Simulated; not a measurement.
# Collinear magnetic orders of KMnF3

Aim: find out whether KMnF3 carries moments, and which collinear order costs least.

Method: PBEsol with U = 4 eV on Mn d; plane-wave spin-polarised DFT, collinear, default PAW files, self-consistent single point.

### 1. The starting structure

It takes space group Pm-3m (No. 221, cubic). The conventional cell has a = 4.189 Å, b = 4.189 Å, c = 4.189 Å, α = 90.00°, β = 90.00°, γ = 90.00°. Nearest to K lie 12 F at 2.96 Å. Nearest to Mn lie 6 F at 2.09 Å. Nearest to F lie 2 Mn at 2.09 Å and 4 K at 2.96 Å. Farther neighbours and most contacts between anions are not listed.

### 2. Run 1 (ferro +)

The density is converged from the given moments; the state reached depends on that start.

All moments start parallel, the simplest order.

input.yaml

```yaml
crystal:
  lattice:
    - [4.1893, 0.0, 0.0]
    - [0.0, 4.1893, 0.0]
    - [0.0, 0.0, 4.1893]
  atoms:
    - { symbol: K, position: [0.5, 0.5, 0.5] }
    - { symbol: Mn, position: [0.0, 0.0, 0.0], spin: 4.5 }
    - { symbol: F, position: [0.5, 0.0, 0.0] }
    - { symbol: F, position: [0.0, 0.5, 0.0] }
    - { symbol: F, position: [0.0, 0.0, 0.5] }
magnetization:
  spin_polarized: true
kpoints:
  mp_grid: { grid: [8, 8, 8] }
hamiltonian:
  xc: pbesol
  hubbard: { sites: [{ species: Mn, l: d, u_eff: 4.0 }] }
scf:
  occupations: { method: fermi_dirac, width: 0.1 }
checkpoint:
  write: ground.run
  compress: false
  write_wavefunctions: false
  write_every: 100000
```

Run with:

```sh
$ dft run input.yaml --threads 4 --pin off --max-ram 15360MiB --backend cpu --events-out ev --progress --plain --runs-dir out
```

Numbers of over 12 decimals in the logs are rounded to 6 here.

What it wrote:

```text
K: projections on atomic orbitals take those of the free atom [Ne] 3s2 3p6 4s1, of charge +0.00 (hamiltonian.pseudopotentials.projection_atoms); the dataset's partial waves leave at most 2.3e-7 of an orbital's norm unspanned inside its sphere
Mn: projections on atomic orbitals take those of the free atom [Ne] 3s2 3p6 3d5 4s2, of charge +0.00 (hamiltonian.pseudopotentials.projection_atoms); the dataset's partial waves leave at most 9.0e-7 of an orbital's norm unspanned inside its sphere
F: projections on atomic orbitals take those of the free atom [He] 2s2 2p5, of charge +0.00 (hamiltonian.pseudopotentials.projection_atoms); the dataset's partial waves leave at most 1.6e-8 of an orbital's norm unspanned inside its sphere
Engine: dft, aarch64-unknown-linux-gnu
Pseudopotentials: kind: paw
Pseudopotential: K, paw, valence charge 9, recommended cutoff 420 eV (normal), K.paw
Pseudopotential: Mn, paw, valence charge 15, recommended cutoff 420 eV (normal), Mn.paw
Pseudopotential: F, paw, valence charge 7, recommended cutoff 420 eV (normal), F.paw
Functional definition: PBEsol
  exchange = pbesol_x
  correlation = pbesol_c
Crystal: 5 atoms, lattice volume = 73.523 Å³
Basis set: ecut = 420 eV, 1419 PW (Γ)
Bands: 30, of which v1, the nominal top of the filled ones, is band 23 counted from 1 (22 counted from 0)
Symmetry: 48 space group operations
Space group: Pm-3m (ITA 221), of the structure as read, at distance tolerance 4.2e-5 Å
Magnetic group: BNS 221.92 (UNI 1594), of the structure as read, at distance tolerance 4.2e-5 Å
k-points: 35 of 512
Non-local potential: K, projectors of the file, l = 0: 3, l = 1: 2, l = 2: 2
Non-local potential: Mn, projectors of the file, l = 0: 3, l = 1: 2, l = 2: 3, l = 3: 1
Non-local potential: F, projectors of the file, l = 0: 2, l = 1: 2, l = 2: 1
PAW form: soft (Blöchl's): semilocal exchange-correlation on the pseudo side does not see the compensation charge
PAW frozen core: K, regenerated for the run's functional, and the local potential with it (the file was generated under x = pbe(κ = 0.804, μ = 0.219515), c = pbe(β = 0.066725))
PAW frozen core: Mn, regenerated for the run's functional, and the local potential with it (the file was generated under x = pbe(κ = 0.804, μ = 0.219515), c = pbe(β = 0.066725))
PAW frozen core: F, regenerated for the run's functional, and the local potential with it (the file was generated under x = pbe(κ = 0.804, μ = 0.219515), c = pbe(β = 0.066725))
PAW one-centre angular grid: K, 110 points (default); XC on 64 Gauss nodes
PAW one-centre angular grid: Mn, 590 points (default); XC on 64 Gauss nodes
PAW one-centre angular grid: F, 110 points (default); XC on 64 Gauss nodes
Initial density: superposition of atomic densities (chi_scale 0.1, normalization cell, long waves kept (reshape's long-wave potential 0.00 eV rms))
Starting moments: Σ|m| = 4.5 μB on 1 of 5 sites
Initial wavefunctions: pseudopotential atomic-orbital guess
Functional: x = pbesol(κ = 0.804, μ = 0.123457), c = pbesol(β = 0.046)
SCF iter   1: F=—  HF=-7804.717768 eV  |F-HF|=—  |Δ(HF+E_count)|=         —  Δρ=4.09e-1 (↑1.74e-1 ↓4.09e-1)  dr2=2.33e2  dr2_m=1.27e1  M=2.098 μB ∫|m|=2.098 μB  β_m=0.30  ethr=3.10e-3  ⟨swp⟩=6.1  Hψ=8939  notcnv=0
preconditioner: auto → Kerker (q_TF=auto, 2.514 Å⁻¹)  [metal: Δε(μ)=0.008 eV  Ē_g=13.033 eV  σ=0.100 eV  W_gap=0.02  n_scr=18 (ndim 8)  ℏωp=25.6 eV  f_vac=0.013  D(μ)=9.73/eV (n_scr^D=146)]
spin=Collinear: Kerker preconditioning applied to the charge; magnetization (m = ρ↑ − ρ↓) channel mixes plain (no charge-response kernel on spin).
SCF iter   2: F=—  HF=-7789.883243 eV  |F-HF|=—  |Δ(HF+E_count)|=    1.48e1  Δρ=9.41e-2 (↑5.62e-2 ↓9.41e-2)  dr2=5.25e0  dr2_m=1.75e0  M=5.000 μB ∫|m|=5.000 μB  β_m=1.00  ethr=3.10e-3  ⟨swp⟩=4.2  Hψ=7013  notcnv=0  defer=71
preconditioner: auto → Resta (q_TF=auto, 2.514 Å⁻¹)  ε∞=4.6  [insulator: Δε(μ)=0.527 eV  Ē_g=12.344 eV  σ=0.100 eV  W_gap=0.70  n_scr=18 (ndim 8)  ℏωp=23.3 eV  f_vac=0.007  D(μ)=0.02/eV (n_scr^D=0)  ε∞_Penn≈4.6]
spin=Collinear: Resta preconditioning applied to the charge; magnetization (m = ρ↑ − ρ↓) channel mixes plain (no charge-response kernel on spin).
SCF iter   3: F=—  HF=-7788.850464 eV  |F-HF|=—  |Δ(HF+E_count)|=    1.03e0  Δρ=3.43e-2 (↑2.87e-2 ↓3.43e-2)  dr2=1.71e0  dr2_m=2.37e-2  M=5.000 μB ∫|m|=5.003 μB  β_m=1.00  ethr=3.10e-3  ⟨swp⟩=3.2  Hψ=4738  notcnv=0  defer=82
SCF iter   4: F=—  HF=-7789.190554 eV  |F-HF|=—  |Δ(HF+E_count)|=   3.40e-1  Δρ=1.79e-2 (↑1.79e-2 ↓9.96e-3)  dr2=2.99e-1  dr2_m=5.67e-2  M=5.000 μB ∫|m|=5.003 μB  β_m=0.30  ethr=3.10e-3  ⟨swp⟩=3.3  Hψ=4895  notcnv=0  defer=124
Mixer restart at iter 4: flushing history
spin-set hold released at iteration 4 (site moments contracting): the magnetisation degrees of freedom join the quasi-Newton model from the next iteration; the mixer history was flushed
SCF iter   5: F=—  HF=-7789.409490 eV  |F-HF|=—  |Δ(HF+E_count)|=   2.19e-1  Δρ=8.36e-3 (↑8.36e-3 ↓6.19e-3)  dr2=9.47e-2  dr2_m=2.01e-2  M=5.000 μB ∫|m|=5.003 μB  β_m=0.54  ethr=6.65e-4  ⟨swp⟩=2.6  Hψ=3790  notcnv=0  defer=88
SCF iter   6: F=—  HF=-7789.688894 eV  |F-HF|=—  |Δ(HF+E_count)|=   2.79e-1  Δρ=3.80e-3 (↑3.80e-3 ↓2.93e-3)  dr2=2.27e-2  dr2_m=3.09e-3  M=5.000 μB ∫|m|=5.003 μB  β_m=0.59  ethr=2.11e-4  ⟨swp⟩=2.7  Hψ=4215  notcnv=0  defer=88
SCF iter   7: F=—  HF=-7789.696933 eV  |F-HF|=—  |Δ(HF+E_count)|=   8.04e-3  Δρ=9.88e-4 (↑9.80e-4 ↓9.88e-4)  dr2=3.49e-3  dr2_m=1.47e-4  M=5.000 μB ∫|m|=5.003 μB  β_m=0.79  ethr=5.05e-5  ⟨swp⟩=2.1  Hψ=3716  notcnv=0  defer=90
SCF iter   8: F=—  HF=-7789.697372 eV  |F-HF|=—  |Δ(HF+E_count)|=   4.39e-4  Δρ=5.75e-4 (↑5.75e-4 ↓4.17e-4)  dr2=4.82e-4  dr2_m=3.15e-5  M=5.000 μB ∫|m|=5.002 μB  β_m=0.73  ethr=7.75e-6  ⟨swp⟩=2.0  Hψ=3227  notcnv=0  defer=90
SCF iter   9: F=—  HF=-7789.697276 eV  |F-HF|=—  |Δ(HF+E_count)|=   9.64e-5  Δρ=1.29e-4 (↑1.21e-4 ↓1.29e-4)  dr2=4.12e-5  dr2_m=1.80e-6  M=5.000 μB ∫|m|=5.002 μB  β_m=0.87  ethr=1.07e-6  ⟨swp⟩=2.1  Hψ=3519  notcnv=0  defer=90
SCF iter  10: F=—  HF=-7789.697282 eV  |F-HF|=—  |Δ(HF+E_count)|=   5.77e-6  Δρ=1.86e-5 (↑1.86e-5 ↓1.75e-5)  dr2=5.12e-7  dr2_m=1.09e-7  M=5.000 μB ∫|m|=5.002 μB  β_m=0.93  ethr=9.16e-8  ⟨swp⟩=2.2  Hψ=3287  notcnv=0  defer=90
iter 11 met the thresholds in force, and the SCF goes on: an eigenvalue changes by 1.12 meV, over its tolerance of 0.50 meV (output.eigenvalues, Limitations)
SCF iter  11: F=-7789.697282 eV  HF=-7789.697282 eV  |F-HF|=4.70e-8  |Δ(HF+E_count)|=   6.61e-7  Δρ=5.62e-6 (↑5.62e-6 ↓4.13e-6)  dr2=7.30e-8  dr2_m=1.28e-9  M=5.000 μB ∫|m|=5.002 μB  β_m=0.97  ethr=2.22e-10  ⟨swp⟩=8.4  Hψ=7295  notcnv=0
SCF iter  12: F=-7789.697282 eV  HF=-7789.697282 eV  |F-HF|=4.99e-9  |Δ(HF+E_count)|=   7.42e-8  Δρ=1.78e-6 (↑1.78e-6 ↓8.90e-7)  dr2=3.80e-9  dr2_m=3.20e-10  M=5.000 μB ∫|m|=5.002 μB  ethr=1.62e-10  ⟨swp⟩=1.0  Hψ=5773  notcnv=0
SCF 1 converged in 12 iterations: F = -7789.697282 eV  dr2 = 3.80e-9
  greatest PAW one-centre occupation: 1.005 electrons in one spin orbital (limit 2), on the Mn atom at site 1 (counted from 0), in its partial waves of l = 1
SCF converged after 12 iterations
an eigenvalue changed by more than its tolerance at an iteration that met the thresholds in force, so the SCF went on 1 time: the last check found none over its tolerance
Magnetization: 5.0000 μB (25.0000 up, 20.0000 down)
Absolute magnetization: 5.0025 μB (∫|ρ↑−ρ↓|, with the PAW one-centre terms)
Spin contamination: 0.0041 ħ² per cell (⟨S²⟩ above its minimum at these occupations)
Per-site moments (μB) at R_I (Å): [(0.000698515, 1.221942), (4.205985, 0.864043), (0.053537, 0.864043), (0.053537, 0.864043), (0.053537, 0.864043)]
Free energy (F): -7789.697282 eV
Harris-Foulkes:  -7789.697282 eV  (|F-HF|=4.99e-9)
Internal energy: -7789.697282 eV  (E = F + TS)
E sigma→0 (E₀):  -7789.697282 eV
Entropy (-TS):   -0.000000 eV (-0.000 meV/atom)
Fermi energy:    7.391868 eV
--- Per-component energies (eV) ---
  E_band       = -533.404594
  E_kinetic    = 1170.550026
  E_local      = -4949.808944  (includes V_loc(G=0)·N_el)
  E_nonlocal   = 493.211927
  E_hartree    = 1954.104741
  E_xc         = -478.861208
  E_vxc        = -608.460186  (∫ρ·V_xc dr)
  E_hubbard    = 0.445529  (on-site DFT+U / exact-exchange correction)
  E_vhub       = -9.526256  (the Hubbard potential's part of the band-sum identity)
  E_paw        = -2622.060978  (= ΣΔE_a)
  E_vpaw       = -537.587646  (= ΣTr[D̂ρ^β])
  E_aug_tail   = 0.006062  (compensation charges beyond the density's cutoff)
  E_ewald      = -3357.689299
  E_core_change = 0.404863  (= ΣΔE_core)
  E_smearing   = -0.000000  (= −TS)
  E_closure    = -0.000000  (closes the sum)
  Σ components = -7789.697282   (vs F -7789.697282, Δ=0.00e0)
Occupation matrices written to <dir>
```

The job ended after 4.6 s (4 threads of Arm Neoverse V1, shared host; peak memory 0.47 GiB).

Site moment by atom:

```csv
atom,site moment (μB)
K1,0.00
Mn2,4.21
F3,0.05
F4,0.05
F5,0.05
```

The run ends ferromagnetic, with moments up to 4.21 μB.

### 3. Start 2: antiferro q=(1/2,1/2,1/2) +−

Wavevectors q are in fractions of the reciprocal vectors of the first cell as typed.

Opposed moments come next; the k mesh has the same density, so that energies compare.

The shells start from the occupation matrices of the lowest run so far, in the hope that the orders share one orbital state.

The cell is doubled to 10 atoms to hold this order.

input.yaml

```yaml
crystal:
  lattice:
    - [8.3786, 0.0, 0.0]
    - [4.1893, 4.1893, 0.0]
    - [4.1893, 0.0, 4.1893]
  atoms:
    - { symbol: K, position: [0.75, 0.5, 0.5] }
    - { symbol: K, position: [0.25, 0.5, 0.5] }
    - { symbol: Mn, position: [0.0, 0.0, 0.0], spin: 4.5 }
    - { symbol: Mn, position: [0.5, 0.0, 0.0], spin: -4.5 }
    - { symbol: F, position: [0.25, 0.0, 0.0] }
    - { symbol: F, position: [0.75, 0.0, 0.0] }
    - { symbol: F, position: [0.75, 0.5, 0.0] }
    - { symbol: F, position: [0.25, 0.5, 0.0] }
    - { symbol: F, position: [0.75, 0.0, 0.5] }
    - { symbol: F, position: [0.25, 0.0, 0.5] }
magnetization:
  spin_polarized: true
kpoints:
  mp_grid: { grid: [4, 8, 8] }
hamiltonian:
  xc: pbesol
  hubbard:
    occupation_matrices:
      a1_more:
        matrix:
          - [0.9948, 0.0, 0.0, 0.0, 0.0]
          - [0.0, 0.998, 0.0, 0.0, 0.0]
          - [0.0, 0.0, 0.998, 0.0, 0.0]
          - [0.0, 0.0, 0.0, 0.9948, 0.0]
          - [0.0, 0.0, 0.0, 0.0, 0.998]
      a1_less:
        matrix:
          - [0.0715, 0.0, 0.0, 0.0, 0.0]
          - [0.0, 0.0263, 0.0, 0.0, 0.0]
          - [0.0, 0.0, 0.0263, 0.0, 0.0]
          - [0.0, 0.0, 0.0, 0.0715, 0.0]
          - [0.0, 0.0, 0.0, 0.0, 0.0263]
    sites:
      - { site: 2, l: d, u_eff: 4.0, starting_ns: [{ spin: up, occupation_matrix: a1_more }, { spin: down, occupation_matrix: a1_less }] }
      - { site: 3, l: d, u_eff: 4.0, starting_ns: [{ spin: up, occupation_matrix: a1_less }, { spin: down, occupation_matrix: a1_more }] }
scf:
  occupations: { method: fermi_dirac, width: 0.1 }
  lower_state_search: "off"
checkpoint:
  write: ground.run
  compress: false
  write_wavefunctions: false
  write_every: 100000
```

What it wrote:

```text
[...]
Crystal: 10 atoms, lattice volume = 147.046 Å³
Basis set: ecut = 420 eV, 2891 PW (Γ)
Bands: 60, of which v1, the nominal top of the filled ones, is band 45 counted from 1 (44 counted from 0)
Symmetry: 48 space group operations
[...]
k-points: 19 of 256
[...]
Starting moments: Σ|m| = 9 μB on 2 of 10 sites
Starting magnetic order: antiferromagnet; a translation exchanges its spin sublattices: spin-degenerate at every k-point
[...]
SCF iter   1: F=—  HF=-15609.562443 eV  |F-HF|=—  |Δ(HF+E_count)|=         —  Δρ=3.06e-1 (↑3.06e-1 ↓3.06e-1)  dr2=4.47e2  dr2_m=2.27e1  M=0.000 μB ∫|m|=2.725 μB  β_m=0.30  ethr=3.10e-3  ⟨swp⟩=6.5  Hψ=4661  notcnv=0  defer=31
[...]
SCF iter  12: F=-15579.452559 eV  HF=-15579.452559 eV  |F-HF|=6.66e-10  |Δ(HF+E_count)|=   1.78e-8  Δρ=6.28e-7 (↑6.28e-7 ↓6.28e-7)  dr2=1.00e-9  dr2_m=1.17e-10  M=0.000 μB ∫|m|=9.643 μB  ethr=4.23e-11  ⟨swp⟩=1.0  Hψ=3044  notcnv=0
SCF 1 converged in 12 iterations: F = -15579.452559 eV  dr2 = 1.00e-9
[...]
SCF converged after 12 iterations
[...]
Magnetization: 0.0000 μB (45.0000 up, 45.0000 down)
Absolute magnetization: 9.6477 μB (∫|ρ↑−ρ↓|, with the PAW one-centre terms)
[...]
Per-site moments (μB) at R_I (Å): [(-5.8237950549121476e-18, 1.221942), (5.8237950549120675e-18, 1.221942), (4.184051, 0.864043), (-4.184051, 0.864043), (-2.2113843163221767e-17, 0.864043), (4.3392290394406523e-16, 0.864043), (-8.418978373799005e-18, 0.864043), (8.418978373798826e-18, 0.864043), (3.257713561625631e-19, 0.864043), (-3.257713561627067e-19, 0.864043)]
Free energy (F): -15579.452559 eV
[...]
Internal energy: -15579.452559 eV  (E = F + TS)
E sigma→0 (E₀):  -15579.452559 eV
Fermi energy:    7.053759 eV
[...]
--- Specified on-site occupations, and those of the state reported ---
  electrons in the specified blocks: 10.4110 specified, 10.4413 found
  site 2 (l=d) ↓: largest change of an orbital's occupation 0.0062; electrons 0.2219 specified, 0.2367 found; spectral distance 0.0089
  site 3 (l=d) ↑: largest change of an orbital's occupation 0.0062; electrons 0.2219 specified, 0.2367 found; spectral distance 0.0089
[...]
Occupation matrices written to <dir>
```

Wall time 5.1 s (4 threads); peak memory 0.76 GiB.

Site moment by atom:

```
atom  site moment (μB)
  K1              0.00
  K2              0.00
 Mn3              4.18
 Mn4             -4.18
  F5              0.00
  F6              0.00
  F7              0.00
  F8              0.00
  F9              0.00
 F10              0.00
```

The run ends antiferromagnetic, with moments up to 4.18 μB, 5.80 meV an atom below the first run in free energy.

### 4. Run 3 (antiferro q=(0,0,1/2) +−)

A self-consistent run from these starting moments shows which magnetic state they lead to.

The shells start from the occupation matrices of the lowest run so far, in the hope that the orders share one orbital state.

The cell is doubled to 10 atoms to hold this order.

This run holds the same structure in another cell (a 8.379 → 4.189 Å, b 5.925 → 4.189 Å, c 5.925 → 8.379 Å, α 60.0 → 90.0°, β 45.0 → 90.0°, γ 45.0 → 90.0°).

input.yaml

```yaml
crystal:
  lattice:
    - [4.1893, 0.0, 0.0]
    - [0.0, 4.1893, 0.0]
    - [0.0, 0.0, 8.3786]
  atoms:
    - { symbol: K, position: [0.5, 0.5, 0.25] }
    - { symbol: K, position: [0.5, 0.5, 0.75] }
    - { symbol: Mn, position: [0.0, 0.0, 0.0], spin: 4.5 }
    - { symbol: Mn, position: [0.0, 0.0, 0.5], spin: -4.5 }
    - { symbol: F, position: [0.5, 0.0, 0.0] }
    - { symbol: F, position: [0.5, 0.0, 0.5] }
    - { symbol: F, position: [0.0, 0.5, 0.0] }
    - { symbol: F, position: [0.0, 0.5, 0.5] }
    - { symbol: F, position: [0.0, 0.0, 0.25] }
    - { symbol: F, position: [0.0, 0.0, 0.75] }
magnetization:
  spin_polarized: true
kpoints:
  mp_grid: { grid: [8, 8, 4] }
hamiltonian:
  xc: pbesol
  hubbard:
    occupation_matrices:
      a1_more:
        matrix:
          - [0.9938, 0.0, 0.0, 0.0, 0.0]
          - [0.0, 0.998, 0.0, 0.0, 0.0]
          - [0.0, 0.0, 0.998, 0.0, 0.0]
          - [0.0, 0.0, 0.0, 0.9938, 0.0]
          - [0.0, 0.0, 0.0, 0.0, 0.998]
      a1_less:
        matrix:
          - [0.0777, 0.0, 0.0, 0.0, 0.0]
          - [0.0, 0.0271, 0.0, 0.0, 0.0]
          - [0.0, 0.0, 0.0271, 0.0, 0.0]
          - [0.0, 0.0, 0.0, 0.0777, 0.0]
          - [0.0, 0.0, 0.0, 0.0, 0.0271]
    sites:
      - { site: 2, l: d, u_eff: 4.0, starting_ns: [{ spin: up, occupation_matrix: a1_more }, { spin: down, occupation_matrix: a1_less }] }
      - { site: 3, l: d, u_eff: 4.0, starting_ns: [{ spin: up, occupation_matrix: a1_less }, { spin: down, occupation_matrix: a1_more }] }
scf:
  occupations: { method: fermi_dirac, width: 0.1 }
  lower_state_search: "off"
checkpoint:
  write: ground.run
  compress: false
  write_wavefunctions: false
  write_every: 100000
```

What it wrote:

```text
[...]
Crystal: 10 atoms, lattice volume = 147.046 Å³
Basis set: ecut = 420 eV, 2841 PW (Γ)
Bands: 60, of which v1, the nominal top of the filled ones, is band 45 counted from 1 (44 counted from 0)
Symmetry: 16 space group operations
[...]
k-points: 45 of 256
[...]
Starting moments: Σ|m| = 9 μB on 2 of 10 sites
[...]
Free energy (F): -15579.415558 eV
[...]
Internal energy: -15579.415558 eV  (E = F + TS)
E sigma→0 (E₀):  -15579.415558 eV
Entropy (-TS):   -0.000000 eV (-0.000 meV/atom)
Fermi energy:    7.447779 eV
[...]
--- Specified on-site occupations, and those of the state reported ---
  electrons in the specified blocks: 10.4366 specified, 10.4255 found
[...]
Occupation matrices written to <dir>
[key lines of the parts left out:]
SCF converged after 13 iterations
Magnetization: 0.0000 μB (45.0000 up, 45.0000 down)
```

Elapsed: 12 s, on 4 threads; peak memory 0.95 GiB; 48 s of CPU time.

Site moment by atom:

```csv
atom,site moment (μB)
K1,0.00
K2,0.00
Mn3,4.20
Mn4,-4.20
F5,0.05
F6,-0.05
F7,0.05
F8,-0.05
F9,0.00
F10,0.00
```

The run ends antiferromagnetic, with moments up to 4.20 μB, 2.10 meV an atom below the first run in free energy.

(Continued in part 2 of 2.)

[Logs and program files are shortened in this print: banners, set-up blocks, solver, clock and traceback lines can be left out without a mark of their own.]

[Logs are printed without paths, hosts, clocks, repeated set-up lines and the standing remarks that a program may print on its own settings, such as how far it seeks lower states.]

[Hosts, paths, dates, database ids (printed as entryN), source tags and the programs' standing remarks are cut or masked in the printed files.]

[Where a cell is said to come from a database of computed structures, the database is the Materials Project.]
